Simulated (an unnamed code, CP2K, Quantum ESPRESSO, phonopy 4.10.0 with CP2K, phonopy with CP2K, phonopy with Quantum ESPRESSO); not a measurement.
# GaN (Fm-3m): converging finite-displacement phonons, part 2 of 2

Which setting is enough for the force constants of GaN (Fm-3m)?

Quantum ESPRESSO 7.5; DFT LDA, plane waves, GBRV ultrasoft pseudopotentials (first level; the others are named where they enter).

So far, highest optical zone-centre mode (no LO-TO term) (cm⁻¹): step 5 (force constants by phonopy, Quantum ESPRESSO LDA (own cell)) 259; step 10 (force constants by phonopy, shift 0.001 Å, LDA, phonopy 4.10.0 with CP2K) 263; step 13 (force constants by phonopy, shift 0.005 Å, LDA, phonopy 4.10.0 with CP2K) 263; step 16 (from forces to phonons, shift 0.05 Å, LDA, phonopy 4.10.0 with CP2K) 264; step 19 (from forces to phonons, shift 0.1 Å, LDA, phonopy 4.10.0 with CP2K) 270.

### Step 21. Displaced cells, shift 0.2 Å

File forces.py:

```python
import os
import numpy as np
from ase.io import read, write
from ase.units import Rydberg
from ase.calculators.cp2k import CP2K
from glob import glob

INP = '''&FORCE_EVAL
 &DFT
  &XC
   &XC_FUNCTIONAL PADE
   &END
  &END
  &MGRID
   REL_CUTOFF 60
  &END
  &QS
   EPS_DEFAULT 1E-12
  &END
  &KPOINTS
   SCHEME MONKHORST-PACK 12 12 12
   GAMMA_CENTERED T
  &END
  &SCF
   EPS_SCF 2E-8
   SCF_GUESS ATOMIC
   ADDED_MOS 8
   &DIAGONALIZATION
   &END
   &MIXING
    METHOD BROYDEN_MIXING
    ALPHA 0.2
    NBUFFER 10
   &END
   &SMEAR
    METHOD FERMI_DIRAC
    ELECTRONIC_TEMPERATURE 1160
   &END
  &END
 &END
&END'''

def calculator(label):
    return CP2K(command='mpirun -n 4 cp2k.psmp -s', label=label, xc=None, basis_set='DZVP-MOLOPT-SR-GTH', basis_set_file='BASIS_MOLOPT',
                potential_file='GTH_POTENTIALS', pseudo_potential='GTH-PADE', cutoff=1200 * Rydberg, max_scf=200,
                stress_tensor=False, print_level='MEDIUM', inp=INP)

forces = []
for name in sorted(glob('POSCAR-*')):
    atoms = read(name, format='vasp')
    atoms.calc = calculator(name.replace('POSCAR', 'disp'))
    forces.append(atoms.get_forces())
    print(name, 'energy', round(atoms.get_potential_energy(), 6), 'eV  largest force', round(float(abs(forces[-1]).max()), 5), 'eV/A', flush=True)
    atoms.calc.close()
np.save('forces.npy', np.array(forces))
```

File POSCAR:

```
Ga N 
 1.0000000000000000
    -2.0933384000000008    0.0000000000000000    2.0933384000000008
     0.0000000000000000    2.0933384000000004    2.0933384000000008
    -2.0933384000000004    2.0933384000000004    0.0000000000000000
 Ga  N  
   1   1
Direct
 -0.0000000000000000  0.0000000000000000  0.0000000000000000
  0.4999999999999999  0.5000000000000001  0.5000000000000000
```

File displace.py:

```python
import phonopy
from phonopy.interface.calculator import read_crystal_structure, write_supercells_with_displacements

cell, info = read_crystal_structure('POSCAR', interface_mode='vasp')
ph = phonopy.Phonopy(cell, supercell_matrix=[1, 1, 1], primitive_matrix='P')
ph.generate_displacements(distance=0.2)
write_supercells_with_displacements('vasp', ph.supercell, ph.supercells_with_displacements)
ph.save('phonopy_disp.yaml')
print(len(ph.supercells_with_displacements), 'displaced supercells of', len(ph.supercell), 'atoms')
```

The run is started by

```sh
$ python displace.py
$ python forces.py
```

The largest force component is 0.51 eV/Å.

### Step 22. From forces to phonons, shift 0.2 Å

File phonons.py:

```python
import numpy as np
import phonopy

ph = phonopy.load('phonopy_disp.yaml', produce_fc=False, is_nac=False)
f = np.load('forces.npy')
ph.forces = f - f.mean(axis=1, keepdims=True)
ph.produce_force_constants()
ph.symmetrize_force_constants()
ph.run_qpoints([[0, 0, 0]])
print('THz', np.round(ph.qpoints.frequencies[0], 3))
ph.set_irreps([0, 0, 0], degeneracy_tolerance=0.05)
ph.show_irreps()
```

The run is started by

```sh
$ python phonons.py
```

The highest optical mode goes from 259 cm⁻¹ in the first run to 290 cm⁻¹ in the same cell.

### Step 23. Side by side: Quantum ESPRESSO LDA GBRV ultrasoft 45 (own cell) and CP2K LDA DZVP-MOLOPT-SR-GTH 1200, shift 0.2 A

Numbers from this step:

```
root-mean-square difference : 31.55 cm⁻¹
largest difference          : 31.55 cm⁻¹
```

Optical modes, paired by symmetry label. Frequencies side by side, by row:

| q (reciprocal lattice) | mode | Quantum ESPRESSO LDA GBRV ultrasoft 45 (own cell) (cm⁻¹) | CP2K LDA DZVP-MOLOPT-SR-GTH 1200, shift 0.2 A (cm⁻¹) |
| --- | --- | --- | --- |
| 0 0 0 | 4 | 258.9 | 290.5 |
| 0 0 0 | 5 | 258.9 | 290.5 |
| 0 0 0 | 6 | 258.9 | 290.5 |

The largest difference on the solved modes is 31.6 cm⁻¹, 12 % of the first level's highest frequency, on a mode that goes from 259 to 290 cm⁻¹.

### Step 24. All levels side by side

Results are set side by side.

Optical modes at the zone centre, no LO-TO term. Levels:

| level | volume (Å³/atom) | highest (cm⁻¹) | median (cm⁻¹) | lowest optical (cm⁻¹) | imaginary modes |
| --- | --- | --- | --- | --- | --- |
| Quantum ESPRESSO LDA GBRV ultrasoft 45 (own cell) | 9.173 | 258.9 | 258.9 | 258.9 | 0 |
| CP2K LDA DZVP-MOLOPT-SR-GTH 1200, shift 0.02 A | 9.173 | 262.7 | 262.7 | 262.7 | 0 |
| CP2K LDA DZVP-MOLOPT-SR-GTH 1200, shift 0.001 A | 9.173 | 263.3 | 263.3 | 263.3 | 0 |
| CP2K LDA DZVP-MOLOPT-SR-GTH 1200, shift 0.005 A | 9.173 | 263 | 263 | 263 | 0 |
| CP2K LDA DZVP-MOLOPT-SR-GTH 1200, shift 0.05 A | 9.173 | 264.4 | 264.4 | 264.4 | 0 |
| CP2K LDA DZVP-MOLOPT-SR-GTH 1200, shift 0.1 A | 9.173 | 270 | 270 | 270 | 0 |
| CP2K LDA DZVP-MOLOPT-SR-GTH 1200, shift 0.2 A | 9.173 | 290.5 | 290.5 | 290.5 | 0 |

The highest mode spans 258.9 to 290.5 cm⁻¹ over the rows.

### Step 25. Outcome

| Item | Value |
| --- | --- |
| space group after relaxation | Fm-3m |
| highest and lowest optical mode, Quantum ESPRESSO LDA GBRV ultrasoft 45 (own cell) | 259 and 259 cm⁻¹ |
| highest and lowest optical mode, CP2K LDA DZVP-MOLOPT-SR-GTH 1200, shift 0.02 A | 263 and 263 cm⁻¹ |
| highest and lowest optical mode, CP2K LDA DZVP-MOLOPT-SR-GTH 1200, shift 0.001 A | 263 and 263 cm⁻¹ |
| highest and lowest optical mode, CP2K LDA DZVP-MOLOPT-SR-GTH 1200, shift 0.005 A | 263 and 263 cm⁻¹ |
| highest and lowest optical mode, CP2K LDA DZVP-MOLOPT-SR-GTH 1200, shift 0.05 A | 264 and 264 cm⁻¹ |
| highest and lowest optical mode, CP2K LDA DZVP-MOLOPT-SR-GTH 1200, shift 0.1 A | 270 and 270 cm⁻¹ |
| highest and lowest optical mode, CP2K LDA DZVP-MOLOPT-SR-GTH 1200, shift 0.2 A | 290 and 290 cm⁻¹ |
| highest optical zone-centre mode (no LO-TO term) (first level) | 258.9 cm⁻¹ |

Beside shift 0.02 A, shift 0.001 A, shift 0.005 A and shift 0.05 A hold all modes within the tolerance of 3 cm⁻¹, while shift 0.2 A moves one by 27.8 cm⁻¹. Against the plane-wave reference shift 0.02 A misses by 1.5 % of its highest frequency (root mean square), an offset that the series doesn't resolve (program, basis, potentials). With Quantum ESPRESSO LDA the optical modes of GaN at the zone centre lie at 259 cm⁻¹, so it is stable at Γ. Without the LO-TO term the highest polar mode is the transverse one. No row of the table has an imaginary mode at the zone centre; other wavevectors were not solved. All members share one cell. Only the limit of small shifts gives harmonic frequencies; anharmonic terms grow as the square of the shift, soonest in soft modes. Linewidths and thermal expansion are left out. The unnamed code's run uses PAW files made for PBE under another functional. The structure comes from a database and need not be the phase that is stable at ambient conditions. The electrons are smeared by 0.0999611 eV in the forces, which acts like an electron temperature; in a metal or semimetal, modes can move by several per cent with it and with the k mesh.

[Host names and launcher messages were left out of these logs when they were recorded.]

[Logs are printed without paths, hosts, clocks, repeated set-up lines and the standing remarks that a program may print on its own settings, such as how far it seeks lower states.]

[Hosts, paths, dates, database ids (printed as entryN), source tags and the programs' standing remarks are cut or masked in the printed files.]
